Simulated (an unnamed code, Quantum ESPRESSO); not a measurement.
**ScBi (Fm-3m): zone-centre phonons**

Which modes does ScBi (Fm-3m) have at the zone centre?

Method: DFT PBEsol, scalar-relativistic, plane waves, PseudoDojo norm-conserving pseudopotentials, in Quantum ESPRESSO 7.5.

**1. Set-up**

It takes space group Fm-3m (No. 225, cubic). The conventional cell has a = 6.024 Å, b = 6.024 Å, c = 6.024 Å, α = 90.00°, β = 90.00°, γ = 90.00°. Sc has 6 Bi at 3.01 Å nearest. Bi has 6 Sc at 3.01 Å nearest. Farther neighbours are not listed.

**2. A probe with smearing**

Before anything dear is run, a loose run with smearing shows whether this is a metal and how far the cell is from rest.

The input, probe.in:

```
&control
   calculation = 'scf'
   prefix = 'x'
   outdir = './tmp'
   pseudo_dir = './pseudo'
   tprnfor = .true.
   tstress = .true.
   verbosity = 'high'
/
&system
   ibrav = 0
   nat = 2
   ntyp = 2
   ecutwfc = 78.0
   occupations = 'smearing'
   smearing = 'gaussian'
   degauss = 0.01
/
&electrons
   conv_thr = 1.0d-07
   mixing_beta = 0.7
   electron_maxstep = 100
/
ATOMIC_SPECIES
 Sc     44.9559  Sc.upf
 Bi    208.9804  Bi.upf
CELL_PARAMETERS angstrom
    -3.012097320    0.000000000    3.012097320
     0.000000000    3.012097320    3.012097320
    -3.012097320    3.012097320    0.000000000
ATOMIC_POSITIONS crystal
 Sc     0.500000000   0.500000000   0.500000000
 Bi     0.000000000   0.000000000   0.000000000
K_POINTS automatic
 6 6 6 0 0 0
```

On the command line:

```console
$ OMP_NUM_THREADS=1 mpirun -n 4 pw.x -nk 4 -in probe.in > probe.out
```

The program printed:

```text
[banners, grids, parts of the stress and lines that vanish by symmetry left out]
Program PWSCF v.7.5
     Message from routine setup:
     using ibrav=0 with symmetry is DISCOURAGED, use correct ibrav instead
[...]
kinetic-energy cutoff     =      78.0000  Ry
     charge density cutoff     =     312.0000  Ry
     scf convergence threshold =      1.0E-07
[...]
Exchange-correlation= PBESOL
                           (   1   4  10   8   0   0   0)
[...]
48 Sym. Ops., with inversion, found
[...]
(     0          1          0      )
                  (     0          0          1      )
[...]
(  0.0000000  1.0000000  0.0000000 )
                  ( -0.0000000 -0.0000000  1.0000000 )
[...]
(     1          0         -1      )
                  (     0          0         -1      )
[...]
( -0.0000000 -1.0000000 -0.0000000 )
[...]
(     0          1         -1      )
                  (     0          1          0      )
[...]
( -1.0000000  0.0000000  0.0000000 )
                  (  0.0000000  1.0000000 -0.0000000 )
[...]
number of k points=    16  Gaussian smearing, width (Ry)=  0.0100
[...]
End of self-consistent calculation
[...]
the Fermi energy is    10.5964 ev
!    total energy              =    -260.61583438 Ry
[...]
convergence has been achieved in   7 iterations
[...]
atom    1 type  1   force =     0.00000000    0.00000000   -0.00000000
     atom    2 type  2   force =    -0.00000000   -0.00000000    0.00000000
[...]
Total force =     0.000000     Total SCF correction =     0.000000
[...]
total   stress  (Ry/bohr**3)                   (kbar)     P=      -24.67
[...]
XML data file, charge density, pseudopotentials, collected wavefunctions

   JOB DONE.
```

The job ended after 10 s (4 MPI ranks of Arm Neoverse N1, shared host; 40 s of CPU time).

Numbers from this step:

| Quantity | Value |
| --- | --- |
| volume per atom | 27.33 Å³ |
| pressure | -2.467 GPa |
| gap on the k-mesh | 0 eV |

No gap opens on this mesh, so smearing is kept; the start stands at -2.5 GPa.

**3. Relaxation**

Frequencies change by per cents with a per cent of volume, so the structure is first brought to rest at this level of theory.

The input, relax.in:

```
&control
   calculation = 'vc-relax'
   prefix = 'x'
   outdir = './tmp'
   pseudo_dir = './pseudo'
   tprnfor = .true.
   tstress = .true.
   forc_conv_thr = 2.0d-05
   etot_conv_thr = 1.0d-07
   nstep = 40
/
&system
   ibrav = 0
   nat = 2
   ntyp = 2
   ecutwfc = 78.0
   occupations = 'smearing'
   smearing = 'mv'
   degauss = 0.02
/
&electrons
   conv_thr = 1.0d-11
   mixing_beta = 0.7
   electron_maxstep = 100
/
&ions
/
&cell
   press_conv_thr = 0.1
/
ATOMIC_SPECIES
 Sc     44.9559  Sc.upf
 Bi    208.9804  Bi.upf
CELL_PARAMETERS angstrom
    -3.012097320    0.000000000    3.012097320
     0.000000000    3.012097320    3.012097320
    -3.012097320    3.012097320    0.000000000
ATOMIC_POSITIONS crystal
 Sc     0.500000000   0.500000000   0.500000000
 Bi     0.000000000   0.000000000   0.000000000
K_POINTS automatic
 10 10 10 0 0 0
```

On the command line:

```console
$ OMP_NUM_THREADS=1 mpirun -n 4 pw.x -nk 4 -in relax.in > relax.out
```

The program printed:

```text
[banners, grids, parts of the stress and lines that vanish by symmetry left out]
[banner, memory and clock lines left out]
Program PWSCF v.7.5

[...]
kinetic-energy cutoff     =      78.0000  Ry
     charge density cutoff     =     312.0000  Ry
     scf convergence threshold =      1.0E-11
[...]
energy convergence thresh.=      1.0E-07
     force convergence thresh. =      2.0E-05
     press convergence thresh. =      1.0E-01
     Exchange-correlation= PBESOL
                           (   1   4  10   8   0   0   0)
[...]
48 Sym. Ops., with inversion, found
[...]
number of k points=    47  Marzari-Vanderbilt smearing, width (Ry)=  0.0200
[...]
End of self-consistent calculation
[...]
the Fermi energy is    10.7247 ev
!    total energy              =    -260.61621742 Ry
[...]
convergence has been achieved in  10 iterations
[...]
atom    1 type  1   force =     0.00000000    0.00000000    0.00000000
     atom    2 type  2   force =     0.00000000    0.00000000    0.00000000
     Total force =     0.000000     Total SCF correction =     0.000000
[...]
total   stress  (Ry/bohr**3)                   (kbar)     P=      -24.91
[...]
number of bfgs steps    =   0
[...]
CELL_PARAMETERS (angstrom)
[...]
ATOMIC_POSITIONS (crystal)
Sc               0.5000000000        0.5000000000        0.5000000000
Bi               0.0000000000        0.0000000000        0.0000000000
[...]
New effective cutoffs (rho, wfc):  314.59   78.66
[...]
End of self-consistent calculation
[...]
the Fermi energy is    10.9008 ev
!    total energy              =    -260.61689647 Ry
[...]
convergence has been achieved in   8 iterations
[...]
atom    1 type  1   force =    -0.00000000    0.00000000   -0.00000000
     atom    2 type  2   force =     0.00000000    0.00000000    0.00000000
     Total force =     0.000000     Total SCF correction =     0.000000
[...]
total   stress  (Ry/bohr**3)                   (kbar)     P=      -17.83
[...]
number of bfgs steps    =   1
[...]
CELL_PARAMETERS (angstrom)
[...]
ATOMIC_POSITIONS (crystal)
Sc               0.5000000000        0.5000000000        0.5000000000
Bi               0.0000000000        0.0000000000        0.0000000000
[...]
New effective cutoffs (rho, wfc):  318.64   79.67
[...]
End of self-consistent calculation
[...]
the Fermi energy is    11.1702 ev
!    total energy              =    -260.61747140 Ry
[...]
convergence has been achieved in  10 iterations
[...]
atom    1 type  1   force =    -0.00000000   -0.00000000   -0.00000000
     atom    2 type  2   force =     0.00000000    0.00000000   -0.00000000
     Total force =     0.000000     Total SCF correction =     0.000000
[...]
total   stress  (Ry/bohr**3)                   (kbar)     P=       -6.40
[...]
number of bfgs steps    =   2
[...]
CELL_PARAMETERS (angstrom)
[...]
ATOMIC_POSITIONS (crystal)
[...]
New effective cutoffs (rho, wfc):  320.90   80.24
[...]
End of self-consistent calculation
[...]
the Fermi energy is    11.3210 ev
!    total energy              =    -260.61755013 Ry
[...]
convergence has been achieved in  10 iterations
[...]
atom    1 type  1   force =    -0.00000000   -0.00000000    0.00000000
     atom    2 type  2   force =     0.00000000    0.00000000   -0.00000000
     Total force =     0.000000     Total SCF correction =     0.000000
[...]
total   stress  (Ry/bohr**3)                   (kbar)     P=        0.32
[...]
number of bfgs steps    =   3
[...]
CELL_PARAMETERS (angstrom)
[...]
ATOMIC_POSITIONS (crystal)
[...]
New effective cutoffs (rho, wfc):  320.80   80.21
[...]
End of self-consistent calculation
[...]
the Fermi energy is    11.3139 ev
!    total energy              =    -260.61755032 Ry
[...]
convergence has been achieved in   9 iterations
[...]
atom    1 type  1   force =     0.00000000    0.00000000    0.00000000
     atom    2 type  2   force =    -0.00000000   -0.00000000   -0.00000000
     Total force =     0.000000     Total SCF correction =     0.000000
[...]
total   stress  (Ry/bohr**3)                   (kbar)     P=       -0.01
[...]
number of bfgs steps    =   4
[...]
small trust_radius: resetting bfgs history
[...]
CELL_PARAMETERS (angstrom)
[...]
ATOMIC_POSITIONS (crystal)
[...]
New effective cutoffs (rho, wfc):  320.80   80.21
[...]
End of self-consistent calculation
[...]
the Fermi energy is    11.3140 ev
!    total energy              =    -260.61755032 Ry
[...]
convergence has been achieved in   3 iterations
[...]
atom    1 type  1   force =    -0.00000000   -0.00000000    0.00000000
     atom    2 type  2   force =     0.00000000    0.00000000   -0.00000000
     Total force =     0.000000     Total SCF correction =     0.000000
[...]
total   stress  (Ry/bohr**3)                   (kbar)     P=       -0.00
[...]
bfgs converged in   6 scf cycles and   5 bfgs steps
[...]
End of BFGS Geometry Optimization
     Final enthalpy           =    -260.6175503160 Ry
     File ./tmp/x.bfgs deleted, as requested
[...]
CELL_PARAMETERS (angstrom)
[...]
ATOMIC_POSITIONS (crystal)
Sc               0.5000000000        0.5000000000        0.5000000000
Bi              -0.0000000000       -0.0000000000        0.0000000000
[...]
Final scf calculation at the relaxed structure.
[...]
kinetic-energy cutoff     =      78.0000  Ry
     charge density cutoff     =     312.0000  Ry
     scf convergence threshold =      1.0E-13
[...]
press convergence thresh. =      1.0E-01
     Exchange-correlation= PBESOL
                           (   1   4  10   8   0   0   0)
[...]
48 Sym. Ops., with inversion, found
[...]
number of k points=    47  Marzari-Vanderbilt smearing, width (Ry)=  0.0200
[...]
c_bands:  1 eigenvalues not converged
[...]
End of self-consistent calculation
[...]
the Fermi energy is    11.3140 ev
!    total energy              =    -260.61753866 Ry
[...]
convergence has been achieved in  12 iterations
[...]
atom    1 type  1   force =    -0.00000000   -0.00000000   -0.00000000
     atom    2 type  2   force =     0.00000000   -0.00000000    0.00000000
     Total force =     0.000000     Total SCF correction =     0.000000
[...]
total   stress  (Ry/bohr**3)                   (kbar)     P=       -0.09
[...]
XML data file, charge density, pseudopotentials, collected wavefunctions
```

The job ended after 3.3 min (4 MPI ranks).

The steps of the relaxation:

```
step  energy less that of the first step (eV)  largest force (eV/Å)  pressure (GPa)  volume (Å³)
   1                                   0.0000                0.0000           -2.49        54.66
   2                                  -0.0092                0.0000           -1.78        53.96
   3                                  -0.0171                0.0000           -0.64        52.94
   4                                  -0.0181                0.0000            0.03        52.38
   5                                  -0.0181                0.0000            0.00        52.41
   6                                  -0.0181                0.0000            0.00        52.41
   7                                  -0.0180                0.0000           -0.01        52.41
```

```
conventional cell, symmetrised  before  after  change
                         a (Å)   6.024  5.940  -1.4 %
                         b (Å)   6.024  5.940  -1.4 %
                         c (Å)   6.024  5.940  -1.4 %
              volume (Å³/atom)   27.33  26.20  -4.1 %
```

Final coordinates:

```
Sc Bi
1.0
    -2.97019    0.00000    2.97019
     0.00000    2.97019    2.97019
    -2.97019    2.97019    0.00000
Sc Bi
1 1
Cartesian
  -2.9702 2.9702 2.9702
  0.0000 0.0000 0.0000
```

The last row of the table of steps is pw.x's closing run on a basis chosen anew for the final cell, so its energy can jump.

This step gave:

```yaml
volume_per_atom: 26.20 Å³
pressure: -0.009 GPa
```

The volume changes by -4.1 % from the cell with which this run began.

**4. Self-consistent run for the response**

Perturbation theory inherits every error of the wavefunctions, so the threshold is set near the limit of the arithmetic. Smearing stays on, as the first look found no gap above 0.3 eV.

The input, scf.in:

```
&control
   calculation = 'scf'
   prefix = 'x'
   outdir = './tmp'
   pseudo_dir = './pseudo'
   tprnfor = .true.
   tstress = .true.
/
&system
   ibrav = 0
   nat = 2
   ntyp = 2
   ecutwfc = 78.0
   occupations = 'smearing'
   smearing = 'mv'
   degauss = 0.02
/
&electrons
   conv_thr = 1.0d-12
   mixing_beta = 0.7
   electron_maxstep = 100
/
ATOMIC_SPECIES
 Sc     44.9559  Sc.upf
 Bi    208.9804  Bi.upf
CELL_PARAMETERS angstrom
    -2.970194678    0.000000000    2.970194678
     0.000000000    2.970194678    2.970194678
    -2.970194678    2.970194678    0.000000000
ATOMIC_POSITIONS crystal
 Sc     0.500000000   0.500000000   0.500000000
 Bi     0.000000000   0.000000000   0.000000000
K_POINTS automatic
 10 10 10 0 0 0
```

On the command line:

```console
$ OMP_NUM_THREADS=1 mpirun -n 4 pw.x -nk 4 -in scf.in > scf.out
```

The program printed:

```text
[banners, grids, parts of the stress and lines that vanish by symmetry left out]
[banner, memory and clock lines left out]
Program PWSCF v.7.5

[...]
kinetic-energy cutoff     =      78.0000  Ry
     charge density cutoff     =     312.0000  Ry
     scf convergence threshold =      1.0E-12
[...]
Exchange-correlation= PBESOL
                           (   1   4  10   8   0   0   0)
[...]
48 Sym. Ops., with inversion, found
[...]
number of k points=    47  Marzari-Vanderbilt smearing, width (Ry)=  0.0200
[...]
End of self-consistent calculation
[...]
the Fermi energy is    11.3140 ev
!    total energy              =    -260.61753866 Ry
[...]
convergence has been achieved in  10 iterations
[...]
atom    1 type  1   force =     0.00000000   -0.00000000    0.00000000
     atom    2 type  2   force =     0.00000000    0.00000000    0.00000000
     Total force =     0.000000     Total SCF correction =     0.000000
[...]
total   stress  (Ry/bohr**3)                   (kbar)     P=       -0.08
[...]
XML data file, charge density, pseudopotentials, collected wavefunctions
```

It took 34 s on 4 MPI ranks.

Read from the output:

| Item | Value |
| --- | --- |
| pressure | -0.008 GPa |

The cell stands at -0.008 GPa, close enough for phonons.

**5. Zone-centre response**

At q = 0 one unit cell holds all displacements; symmetry groups them into irreducible representations that are solved one by one. With smeared occupations no response to a homogeneous field can be asked.

The input, ph.in:

```
phonons
&inputph
   prefix = 'x'
   outdir = './tmp'
   fildyn = 'g.dyn'
   tr2_ph = 1.0d-18
   alpha_mix(1) = 0.4
   nmix_ph = 8
/
0.000000000 0.000000000 0.000000000
```

On the command line:

```console
$ OMP_NUM_THREADS=1 mpirun -n 4 ph.x -nk 4 -in ph.in > ph.out
```

The program printed:

```text
[banners, grids, parts of the stress and lines that vanish by symmetry left out]
[banner, memory and clock lines left out]
Program PHONON v.7.5

     ./tmp/x.save/

     IMPORTANT: XC functional enforced from input :
     Exchange-correlation= PBESOL
                           (   1   4  10   8   0   0   0)
     Any further DFT definition will be discarded
     Please, verify this is what you really want

     G-vector sticks info

     Reading collected, re-writing distributed wavefunctions in ./tmp/

     Number and degeneracy of irreps per q-point
       N         xq(1)         xq(2)         xq(3)   N irreps
       1   0.000000000   0.000000000   0.000000000       2
        3   3

     Calculation of q =    0.0000000   0.0000000   0.0000000

     phonons

     bravais-lattice index     =            0
     lattice parameter (alat)  =       7.9378  a.u.
     unit-cell volume          =     353.6563 (a.u.)^3
     number of atoms/cell      =            2
     number of atomic types    =            2
     kinetic-energy cut-off    =      78.0000  Ry
     charge density cut-off    =     312.0000  Ry
     convergence threshold     =      1.0E-18
     beta                      =       0.4000
     number of iterations used =            8
     Exchange-correlation= PBESOL
                           (   1   4  10   8   0   0   0)

     celldm(1)=    7.93777  celldm(2)=    0.00000  celldm(3)=    0.00000
     celldm(4)=    0.00000  celldm(5)=    0.00000  celldm(6)=    0.00000

     crystal axes: (cart. coord. in units of alat)
               a(1) = ( -0.7071  0.0000  0.7071 )
               a(2) = (  0.0000  0.7071  0.7071 )
               a(3) = ( -0.7071  0.7071  0.0000 )

     reciprocal axes: (cart. coord. in units 2 pi/alat)
               b(1) = ( -0.7071 -0.7071  0.7071 )
               b(2) = (  0.7071  0.7071  0.7071 )
               b(3) = ( -0.7071  0.7071 -0.7071 )

     Atoms inside the unit cell:

     Cartesian axes

     site n.  atom      mass           positions (alat units)
        1  Sc     44.9559   tau(    1) = (   -0.70711    0.70711    0.70711  )
        2  Bi    208.9804   tau(    2) = (    0.00000    0.00000    0.00000  )

     Computing dynamical matrix for
                    q = (   0.0000000   0.0000000   0.0000000 )

     49 Sym.Ops. (with q -> -q+G )

     G cutoff =  497.9577  (  32935 G-vectors)     FFT grid: ( 45, 45, 45)

     number of k points=    47  Marzari-Vanderbilt smearing, width (Ry)=  0.0200
                       cart. coord. in units 2pi/alat
        k(    1) = (   0.0000000   0.0000000   0.0000000), wk =   0.0020000
        k(    2) = (  -0.0707107   0.0707107  -0.0707107), wk =   0.0160000
        k(    3) = (  -0.1414214   0.1414214  -0.1414214), wk =   0.0160000
        [... further k-points left out ...]

     PseudoPot. # 1 for Sc read from file:
     ./pseudo/Sc.upf
     Pseudo is Norm-conserving + core correction, Zval = 11.0
     Using radial grid of 1642 points,  6 beta functions with:
                l(1) =   0
                l(2) =   0
                l(3) =   1
                l(4) =   1
                l(5) =   2
                l(6) =   2

     PseudoPot. # 2 for Bi read from file:
     ./pseudo/Bi.upf
     Pseudo is Norm-conserving + core correction, Zval = 15.0
     Using radial grid of 1472 points,  6 beta functions with:
                l(1) =   0
                l(2) =   0
                l(3) =   1
                l(4) =   1
                l(5) =   2
                l(6) =   2

     Mode symmetry, O_h (m-3m)  point group:

     Atomic displacements:
     There are    2 irreducible representations

     Representation     1      3 modes -  To be done

     Representation     2      3 modes -  To be done

     Alpha used in Ewald sum =   2.8000

     Representation #   1 modes #   1   2   3

     Self-consistent Calculation
      thresh= 1.000E-02 alpha_mix =  0.400 |ddv_scf|^2 =  2.009E-06
      thresh= 1.417E-04 alpha_mix =  0.400 |ddv_scf|^2 =  2.684E-08
      thresh= 1.638E-05 alpha_mix =  0.400 |ddv_scf|^2 =  1.446E-09
      thresh= 3.803E-06 alpha_mix =  0.400 |ddv_scf|^2 =  7.646E-11
      thresh= 8.744E-07 alpha_mix =  0.400 |ddv_scf|^2 =  5.300E-12
      thresh= 2.302E-07 alpha_mix =  0.400 |ddv_scf|^2 =  5.925E-14
      thresh= 2.434E-08 alpha_mix =  0.400 |ddv_scf|^2 =  1.363E-14
      thresh= 1.168E-08 alpha_mix =  0.400 |ddv_scf|^2 =  3.162E-16
      thresh= 1.778E-09 alpha_mix =  0.400 |ddv_scf|^2 =  1.039E-18
      thresh= 1.019E-10 alpha_mix =  0.400 |ddv_scf|^2 =  2.909E-19

     End of self-consistent calculation

     Convergence has been achieved

     Representation #   2 modes #   4   5   6

     Self-consistent Calculation
      thresh= 1.000E-02 alpha_mix =  0.400 |ddv_scf|^2 =  1.224E-06
      thresh= 1.106E-04 alpha_mix =  0.400 |ddv_scf|^2 =  4.366E-08
      thresh= 2.089E-05 alpha_mix =  0.400 |ddv_scf|^2 =  1.316E-09
      thresh= 3.628E-06 alpha_mix =  0.400 |ddv_scf|^2 =  1.549E-10
      thresh= 1.244E-06 alpha_mix =  0.400 |ddv_scf|^2 =  3.732E-12
      thresh= 1.932E-07 alpha_mix =  0.400 |ddv_scf|^2 =  3.560E-14
      thresh= 1.887E-08 alpha_mix =  0.400 |ddv_scf|^2 =  7.499E-15
      thresh= 8.660E-09 alpha_mix =  0.400 |ddv_scf|^2 =  9.027E-17
      thresh= 9.501E-10 alpha_mix =  0.400 |ddv_scf|^2 =  6.652E-19

     End of self-consistent calculation

     Convergence has been achieved

     Number of q in the star =    1
     List of q in the star:
          1   0.000000000   0.000000000   0.000000000

     Diagonalizing the dynamical matrix

     q = (    0.000000000   0.000000000   0.000000000 )

 **************************************************************************
     freq (    1) =      -0.112812 [THz] =      -3.763020 [cm-1]
     freq (    2) =      -0.112812 [THz] =      -3.763020 [cm-1]
     freq (    3) =      -0.112812 [THz] =      -3.763020 [cm-1]
     freq (    4) =       5.814344 [THz] =     193.945649 [cm-1]
     freq (    5) =       5.814344 [THz] =     193.945649 [cm-1]
     freq (    6) =       5.814344 [THz] =     193.945649 [cm-1]
 **************************************************************************

     Mode symmetry, O_h (m-3m)  point group:

     freq (   1-   3) =         -3.8  [cm-1]   --> T_1u G_15  G_4- I
     freq (   4-   6) =        193.9  [cm-1]   --> T_1u G_15  G_4- I
```

It took 9.9 min on 4 MPI ranks.

This step gave:

* largest acoustic frequency at the zone centre before the sum rule: -3.76 cm⁻¹
* highest optical zone-centre mode (no LO-TO term): 193.9 cm⁻¹
* lowest optical zone-centre mode: 193.9 cm⁻¹

The acoustic modes at Γ come out as far as 3.8 cm⁻¹ from zero, where they should vanish, a small numerical error.

(Part 1 of 2 ends here.)

[Host names and launcher messages were left out of these logs when they were recorded.]

[Logs are printed without paths, hosts, clocks, repeated set-up lines and the standing remarks that a program may print on its own settings, such as how far it seeks lower states.]

[Hosts, paths, dates, database ids (printed as entryN), source tags and the programs' standing remarks are cut or masked in the printed files.]
